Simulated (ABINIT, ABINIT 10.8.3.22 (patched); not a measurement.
# AlN (P6_3mc): changed settings of a GW run in ABINIT

Aim: change inputs of a GW run on AlN (P6_3mc) and see what moves.

Program: ABINIT 10.8.3.22 (patched build). Level of theory: PBE and many-body steps on it, plane waves. Results are calculated unless marked as measured.

The database entry behind the starting cell differs from later determinations by our own check (inner coordinate u about 0.002 short), so it need not match the best structure at ambient conditions.

**1. Set-up**

The structure is hexagonal, space group P6_3mc (No. 186). Conventional cell: a = 3.113 Å, b = 3.113 Å, c = 4.981 Å, α = 90.00°, β = 90.00°, γ = 120.00°. Nearest to Al lie 4 N at 1.89 Å. N has 4 Al at 1.89 Å nearest. Farther neighbours and most contacts between anions are not listed.

The cell and positions come from the Crystallography Open Database and are kept as given unless a step says otherwise.

**2. Screening, 3×3×2 mesh, 33 bands, screening to 108.8 eV**

This step: ABINIT 10.8.3.22 (patched build); RPA screening on PBE, plane waves, norm-conserving pseudopotentials.

The RPA dielectric matrix is built and inverted for each q.

run.abi reads:

```
acell 3*1.0 Angstrom
rprim 
  3.113000000011 -0.000000000003 0.000000000000
  -1.556500000003 2.695937081992 0.000000000000
  0.000000000000 0.000000000000 4.981000000000
ntypat 2
znucl 13 7
natom 4
typat 1 1 2 2
xred 
  0.333333333333 0.666666666667 0.000000000000
  0.666666666667 0.333333333333 0.500000000000
  0.333333333333 0.666666666667 0.380000000000
  0.666666666667 0.333333333333 0.880000000000
pp_dirpath "pseudos"
pseudos "Al.upf, N.upf"
ecut 36
ngkpt 3 3 2
nshiftk 1
shiftk 0 0 0
kptopt 1
chksymbreak 0
istwfk *1
occopt 1
irdwfk 1
optdriver 3
nband 33
ecuteps 4
inclvkb 2
awtr 1
symchi 1
indata_prefix "in"
outdata_prefix "out"
tmpdata_prefix "tmp"
```

Command:

```console
$ abinit run.abi > log
```

The log of the run:

```text
.Version 10.8.3.22 of ABINIT. v10.8.2 released Aug 2026.

 Symmetries : space group P6_3 m c (#186); Bravais hP (primitive hexag.)
[... echo of the input left out ...]
== DATASET  1 ==================================================================
-   mpi_nproc: 1, omp_nthreads: -1 (-1 if OMP is not activated)

--- !DatasetInfo
iteration_state: {dtset: 1, }
dimensions: {natom: 4, nkpt: 6, mband: 33, nsppol: 1, nspinor: 1, nspden: 1, mpw: 2934, }
cutoff_energies: {ecut:  36.0, pawecutdg:  -1.0, }
electrons: {nelect:   1.60000000E+01, charge:   0.00000000E+00, occopt:   1.00000000E+00, tsmear:   1.00000000E-02, }

 SCREENING: Calculation of the susceptibility and dielectric matrices

 Based on a program developped by R.W. Godby, V. Olevano, G. Onida, and L. Reining.
 Incorporated in ABINIT by V. Olevano, G.-M. Rignanese, and M. Torrent.
.Using double precision arithmetic ; gwpc =  8

[... cell and pseudopotentials left out ...]
--------------------------------------------------------------------------------

 ==== K-mesh for the wavefunctions ====
 Number of points in the irreducible wedge :     6
[... list of points left out ...]
 Together with 12 symmetry operations and time-reversal symmetry
 yields    18 points in the full Brillouin Zone.

 ==== Q-mesh for the screening function ====
 Number of points in the irreducible wedge :     6
[... list of points left out ...]
 Together with 12 symmetry operations and time-reversal symmetry
 yields    18 points in the full Brillouin Zone.

 setmesh: FFT mesh size selected  =    20x   20x   36
          total number of points  =        14400

 vcoul_init : cutoff-mode = AUXILIARY_FUNCTION
 q-points for optical limit:   1
     1)      0.000010    0.000020    0.000030

- screening: taking advantage of time-reversal symmetry
- Maximum band index for partially occupied states nbvw = 8
- Remaining bands to be divided among processors   nbcw = 25
- Number of bands treated by each node ~25

 Number of electrons calculated from density =   16.0000; Expected =   16.0000
 average of density, n =  0.056718
 r_s =    1.6146
 omega_plasma =   22.9728 [eV]

 calculating chi0 at frequencies [eV] :
  1    0.000000E+00    0.000000E+00
  2    0.000000E+00    2.297283E+01

--------------------------------------------------------------------------------
  q-point number  1        q = ( 0.000000, 0.000000, 0.000000) [r.l.u.]
--------------------------------------------------------------------------------
[... chi0 elements left out ...]
 For q-point:  0.000010 0.000020 0.000030
  dielectric constant =   4.9708
  dielectric constant without local fields =   5.4155

  Average fulfillment of the sum rule on Im[epsilon] for q-point    1 :     46.34  [%]
[... wings left out ...]
  q-point number  2        q = ( 0.333333, 0.000000, 0.000000) [r.l.u.]
--------------------------------------------------------------------------------
[... chi0 elements left out ...]
  Average fulfillment of the sum rule on Im[epsilon] for q-point    2 :     57.76  [%]

 [... 4 further q-points ...]
```

Run time: 6 s. Hardware: 1 MPI rank of Arm Neoverse V1, shared host; peak memory 0.12 GiB.

This step gave:

* ε∞ with local fields, on this mesh, along the program's q direction: 4.971
* the same without local fields: 5.415
* plasma frequency: 22.97 eV
* plane waves in the screening matrix: 111

Local fields lower ε∞ by 8 %. On a Γ-centred mesh this coarse the value itself is usually too large, while a short band sum pulls it down.

**3. Base**

The self-energy is evaluated for the states that the input lists, and the levels follow from it, in one-shot runs by the linearised quasiparticle equation.

This step: G0W0 on PBE, plane waves, norm-conserving pseudopotentials.

Edit run.abi of step 2 so:

```diff
@@ -25,8 +25,15 @@
 irdwfk 1
-optdriver 3
+optdriver 4
 nband 33
+gwcalctyp 0
+ecutsigx 36
+symsigma 1
+nkptgw 1
+kptgw 
+  0.0000000000 0.0000000000 0.0000000000
+bdgw 
+  6 10
 ecuteps 4
-inclvkb 2
-awtr 1
-symchi 1
+irdscr 1
+ppmodel 1
 indata_prefix "in"
```

Command:

```console
$ abinit run.abi > log
```

The log of the run:

```text
.Version 10.8.3.22 of ABINIT. v10.8.2 released Aug 2026.

 Symmetries : space group P6_3 m c (#186); Bravais hP (primitive hexag.)
[... echo of the input left out ...]
== DATASET  1 ==================================================================
-   mpi_nproc: 1, omp_nthreads: -1 (-1 if OMP is not activated)

--- !DatasetInfo
iteration_state: {dtset: 1, }
dimensions: {natom: 4, nkpt: 6, mband: 33, nsppol: 1, nspinor: 1, nspden: 1, mpw: 2934, }
cutoff_energies: {ecut:  36.0, pawecutdg:  -1.0, }
electrons: {nelect:   1.60000000E+01, charge:   0.00000000E+00, occopt:   1.00000000E+00, tsmear:   1.00000000E-02, }

 SIGMA: Calculation of the GW corrections

 Based on a program developped by R.W. Godby, V. Olevano, G. Onida, and L. Reining.
 Incorporated in ABINIT by V. Olevano, G.-M. Rignanese, and M. Torrent.
.Using double precision arithmetic ; gwpc =  8

[... cell and pseudopotentials left out ...]
--------------------------------------------------------------------------------

 ==== K-mesh for the wavefunctions ====
 Number of points in the irreducible wedge :     6
[... list of points left out ...]
 Together with 12 symmetry operations and time-reversal symmetry
 yields    18 points in the full Brillouin Zone.

 ==== Q-mesh for screening function ====
 Number of points in the irreducible wedge :     6
[... list of points left out ...]
 Together with 12 symmetry operations and time-reversal symmetry
 yields    18 points in the full Brillouin Zone.

 vcoul_init : cutoff-mode = AUXILIARY_FUNCTION
 q-points for optical limit:   1
     1)      0.000010    0.000020    0.000030
 setmesh: FFT mesh size selected  =    27x   27x   54
          total number of points  =        39366

 Number of electrons calculated from density =   16.0000; Expected =   16.0000
 average of density, n =  0.056718
 r_s =    1.6146
 omega_plasma =   22.9728 [eV]

 === KS Band Gaps ===
  >>>> For spin  1
   Minimum direct gap =   4.2205 [eV], located at k-point      :   0.0000  0.0000  0.0000
   Fundamental gap    =   4.2205 [eV], Top of valence bands at :   0.0000  0.0000  0.0000
                                       Bottom of conduction at :   0.0000  0.0000  0.0000
 SIGMA fundamental parameters:
 PLASMON POLE MODEL  1
 number of plane-waves for SigmaX                 2863
 number of plane-waves for SigmaC and W            111
 number of plane-waves for wavefunctions          2863
 number of bands                                    33
 number of independent spin polarizations            1
 number of spinorial components                      1
 number of k-points in IBZ                           6
 number of q-points in IBZ                           6
 number of symmetry operations                      12
 number of k-points in BZ                           18
 number of q-points in BZ                           18
 number of frequencies for dSigma/dE                 9
 frequency step for dSigma/dE [eV]                0.25
 number of omega for Sigma on real axis              0
 max omega for Sigma on real axis  [eV]           0.00
 zcut for avoiding poles [eV]                     0.10

 EPSILON^-1 parameters (SCR file):
 dimension of the eps^-1 matrix on file            111
 dimension of the eps^-1 matrix used               111
 number of plane-waves for wavefunctions          2863
 number of bands                                    33
 number of q-points in IBZ                           6
 number of frequencies                               2
 number of real frequencies                          1
 number of imag frequencies                          1

 matrix elements of self-energy operator (all in [eV])

 Perturbative Calculation

--- !SelfEnergy_ee
iteration_state: {dtset: 1, }
kpoint     : [   0.000,    0.000,    0.000, ]
spin       : 1
KS_gap     :    4.220
QP_gap     :    5.341
Delta_QP_KS:    1.120
data: !SigmaeeData |
     Band     E0 <VxcDFT>   SigX SigC(E0)      Z dSigC/dE  Sig(E)    E-E0       E
        6   5.135 -16.993 -20.942   3.940   0.796  -0.257 -17.001  -0.008   5.127
        7   5.135 -16.993 -20.942   3.940   0.796  -0.257 -17.001  -0.008   5.127
        8   5.314 -17.084 -20.764   3.770   0.797  -0.255 -17.013   0.072   5.386
        9   9.535 -12.505  -7.695  -3.362   0.823  -0.215 -11.313   1.192  10.727
       10  11.990 -10.792  -5.535  -3.729   0.832  -0.203  -9.521   1.271  13.261

== END DATASET(S) ==============================================================
================================================================================

 -outvars: echo values of variables after computation  --------
           etotal      0.0000000000E+00
            nband          33
             nkpt           6
          spgroup         186
 [... the other variables as echoed above ...]

 Calculation completed.
```

Run time: 2.9 s. Hardware: 1 MPI rank; peak memory 0.11 GiB.

Numbers from this step:

```
G0W0 gap on the points computed              : 5.341 eV
starting gap on the mesh                     : 4.220 eV
k of the valence top                         : 0, 0, 0
k of the conduction bottom                   : 0, 0, 0
Z at the valence top                         : 0.797
Z at the conduction bottom                   : 0.823
least direct G0W0 gap on the computed points : 5.341 eV
```

The gap on the mesh goes from 4.22 eV to 5.34 eV, a correction of +1.12 eV.

**4. Broadening of the poles**

Edit run.abi of step 3 so:

```diff
@@ -38,2 +38,3 @@
 ppmodel 1
+zcut 0.5 eV
 indata_prefix "in"
```

Command:

```console
$ abinit run.abi > log
```

The log of the run:

```text
.Version 10.8.3.22 of ABINIT. v10.8.2 released Aug 2026.

 Symmetries : space group P6_3 m c (#186); Bravais hP (primitive hexag.)
[... echo of the input left out ...]
== DATASET  1 ==================================================================
-   mpi_nproc: 1, omp_nthreads: -1 (-1 if OMP is not activated)

--- !DatasetInfo
iteration_state: {dtset: 1, }
dimensions: {natom: 4, nkpt: 6, mband: 33, nsppol: 1, nspinor: 1, nspden: 1, mpw: 2934, }
cutoff_energies: {ecut:  36.0, pawecutdg:  -1.0, }
electrons: {nelect:   1.60000000E+01, charge:   0.00000000E+00, occopt:   1.00000000E+00, tsmear:   1.00000000E-02, }

 SIGMA: Calculation of the GW corrections

 Based on a program developped by R.W. Godby, V. Olevano, G. Onida, and L. Reining.
 Incorporated in ABINIT by V. Olevano, G.-M. Rignanese, and M. Torrent.
.Using double precision arithmetic ; gwpc =  8

[... cell and pseudopotentials left out ...]
--------------------------------------------------------------------------------

 ==== K-mesh for the wavefunctions ====
 Number of points in the irreducible wedge :     6
[... list of points left out ...]
 Together with 12 symmetry operations and time-reversal symmetry
 yields    18 points in the full Brillouin Zone.

 ==== Q-mesh for screening function ====
 Number of points in the irreducible wedge :     6
[... list of points left out ...]
 Together with 12 symmetry operations and time-reversal symmetry
 yields    18 points in the full Brillouin Zone.

 vcoul_init : cutoff-mode = AUXILIARY_FUNCTION
 q-points for optical limit:   1
     1)      0.000010    0.000020    0.000030
 setmesh: FFT mesh size selected  =    27x   27x   54
          total number of points  =        39366

 Number of electrons calculated from density =   16.0000; Expected =   16.0000
[...]
number of q-points in IBZ                           6
 number of symmetry operations                      12
 number of k-points in BZ                           18
 number of q-points in BZ                           18
 number of frequencies for dSigma/dE                 9
 frequency step for dSigma/dE [eV]                0.25
 number of omega for Sigma on real axis              0
 max omega for Sigma on real axis  [eV]           0.00
 zcut for avoiding poles [eV]                     0.50

 EPSILON^-1 parameters (SCR file):
 dimension of the eps^-1 matrix on file            111
 dimension of the eps^-1 matrix used               111
 number of plane-waves for wavefunctions          2863
 number of bands                                    33
 number of q-points in IBZ                           6
 number of frequencies                               2
 number of real frequencies                          1
 number of imag frequencies                          1

 matrix elements of self-energy operator (all in [eV])

 Perturbative Calculation

--- !SelfEnergy_ee
iteration_state: {dtset: 1, }
kpoint     : [   0.000,    0.000,    0.000, ]
spin       : 1
KS_gap     :    4.220
QP_gap     :    5.341
Delta_QP_KS:    1.120
data: !SigmaeeData |
     Band     E0 <VxcDFT>   SigX SigC(E0)      Z dSigC/dE  Sig(E)    E-E0       E
        6   5.135 -16.993 -20.942   3.940   0.796  -0.257 -17.001  -0.008   5.127
        7   5.135 -16.993 -20.942   3.940   0.796  -0.257 -17.001  -0.008   5.127
        8   5.314 -17.084 -20.764   3.770   0.797  -0.255 -17.013   0.072   5.386
        9   9.535 -12.505  -7.695  -3.362   0.823  -0.215 -11.313   1.192  10.727
       10  11.990 -10.792  -5.535  -3.729   0.832  -0.203  -9.521   1.271  13.261

== END DATASET(S) ==============================================================
================================================================================

 -outvars: echo values of variables after computation  --------
           etotal      0.0000000000E+00
            nband          33
             nkpt           6
          spgroup         186
 [... the other variables as echoed above ...]

 Calculation completed.
```

It took 2.9 s on 1 MPI rank; peak memory 0.11 GiB.

This step gave:

- G0W0 gap on the points computed: 5.341 eV
- starting gap on the mesh: 4.220 eV
- k of the valence top: 0, 0, 0
- k of the conduction bottom: 0, 0, 0
- Z at the valence top: 0.797
- Z at the conduction bottom: 0.823
- least direct G0W0 gap on the computed points: 5.341 eV

Against G0W0 in ABINIT (3×3×2 mesh, 33 bands, screening to 108.8 eV, Godby-Needs plasmon pole), the gap moves by +0.000 eV.

**5. Fewer bands in the self-energy**

Edit run.abi of step 4 so:

```diff
@@ -26,3 +26,3 @@
 optdriver 4
-nband 33
+nband 14
 gwcalctyp 0
@@ -38,3 +38,2 @@
 ppmodel 1
-zcut 0.5 eV
 indata_prefix "in"
```

Command:

```console
$ abinit run.abi > log
```

The log of the run:

```text
.Version 10.8.3.22 of ABINIT. v10.8.2 released Aug 2026.

 Symmetries : space group P6_3 m c (#186); Bravais hP (primitive hexag.)
[... echo of the input left out ...]
== DATASET  1 ==================================================================
-   mpi_nproc: 1, omp_nthreads: -1 (-1 if OMP is not activated)

--- !DatasetInfo
iteration_state: {dtset: 1, }
dimensions: {natom: 4, nkpt: 6, mband: 14, nsppol: 1, nspinor: 1, nspden: 1, mpw: 2934, }
cutoff_energies: {ecut:  36.0, pawecutdg:  -1.0, }
electrons: {nelect:   1.60000000E+01, charge:   0.00000000E+00, occopt:   1.00000000E+00, tsmear:   1.00000000E-02, }

 SIGMA: Calculation of the GW corrections

 Based on a program developped by R.W. Godby, V. Olevano, G. Onida, and L. Reining.
 Incorporated in ABINIT by V. Olevano, G.-M. Rignanese, and M. Torrent.
.Using double precision arithmetic ; gwpc =  8

[... cell and pseudopotentials left out ...]
--------------------------------------------------------------------------------

 ==== K-mesh for the wavefunctions ====
 Number of points in the irreducible wedge :     6
[... list of points left out ...]
 Together with 12 symmetry operations and time-reversal symmetry
 yields    18 points in the full Brillouin Zone.

 ==== Q-mesh for screening function ====
 Number of points in the irreducible wedge :     6
[... list of points left out ...]
 Together with 12 symmetry operations and time-reversal symmetry
 yields    18 points in the full Brillouin Zone.

 vcoul_init : cutoff-mode = AUXILIARY_FUNCTION
 q-points for optical limit:   1
     1)      0.000010    0.000020    0.000030
 setmesh: FFT mesh size selected  =    27x   27x   54
          total number of points  =        39366

 Number of electrons calculated from density =   16.0000; Expected =   16.0000
[...]
number of q-points in IBZ                           6
 number of symmetry operations                      12
 number of k-points in BZ                           18
 number of q-points in BZ                           18
 number of frequencies for dSigma/dE                 9
 frequency step for dSigma/dE [eV]                0.25
 number of omega for Sigma on real axis              0
 max omega for Sigma on real axis  [eV]           0.00
 zcut for avoiding poles [eV]                     0.10

 EPSILON^-1 parameters (SCR file):
 dimension of the eps^-1 matrix on file            111
 dimension of the eps^-1 matrix used               111
 number of plane-waves for wavefunctions          2863
 number of bands                                    33
 number of q-points in IBZ                           6
 number of frequencies                               2
 number of real frequencies                          1
 number of imag frequencies                          1

 matrix elements of self-energy operator (all in [eV])

 Perturbative Calculation

--- !SelfEnergy_ee
iteration_state: {dtset: 1, }
kpoint     : [   0.000,    0.000,    0.000, ]
spin       : 1
KS_gap     :    4.220
QP_gap     :    5.367
Delta_QP_KS:    1.146
data: !SigmaeeData |
     Band     E0 <VxcDFT>   SigX SigC(E0)      Z dSigC/dE  Sig(E)    E-E0       E
        6   5.135 -16.993 -20.942   4.761   0.807  -0.239 -16.338   0.655   5.789
        7   5.135 -16.993 -20.942   4.761   0.807  -0.239 -16.338   0.655   5.789
        8   5.314 -17.084 -20.764   4.560   0.808  -0.238 -16.373   0.711   6.026
        9   9.535 -12.505  -7.695  -2.590   0.836  -0.196 -10.647   1.857  11.392
       10  11.990 -10.792  -5.535  -2.643   0.853  -0.172  -8.562   2.230  14.220

== END DATASET(S) ==============================================================
================================================================================

 -outvars: echo values of variables after computation  --------
           etotal      0.0000000000E+00
            nband          14
             nkpt           6
          spgroup         186
 [... the other variables as echoed above ...]

 Calculation completed.
```

Run time: 2.5 s. Hardware: 1 MPI rank; peak memory 0.11 GiB.

This step gave:

* G0W0 gap on the points computed: 5.366 eV
* starting gap on the mesh: 4.220 eV
* k of the valence top: 0, 0, 0
* k of the conduction bottom: 0, 0, 0
* Z at the valence top: 0.808
* Z at the conduction bottom: 0.836
* least direct G0W0 gap on the computed points: 5.366 eV

(Part 1 of 2 ends here.)

[Paths, hosts, dates, memory and timing lines, banners, echoed tables and standing remarks are left out of the program output.]

[Logs are printed without paths, hosts, clocks, repeated set-up lines and the standing remarks that a program may print on its own settings, such as how far it seeks lower states.]

[Runs of the session that timed out or met a known fault of the program may be left out.]

[Hosts, paths, dates, database ids (printed as entryN), source tags and the programs' standing remarks are cut or masked in the printed files.]

[G0W0 gaps are taken among the corrected bands and points alone; a level outside them can change the order at an edge.]

[Where the unnamed code stands beside ABINIT at settings called matched, ABINIT's density can come from a denser mesh and the files from another edition; pairs whose starting gaps differed by over 0.03 eV were left out, so agreement reads better than it is.]
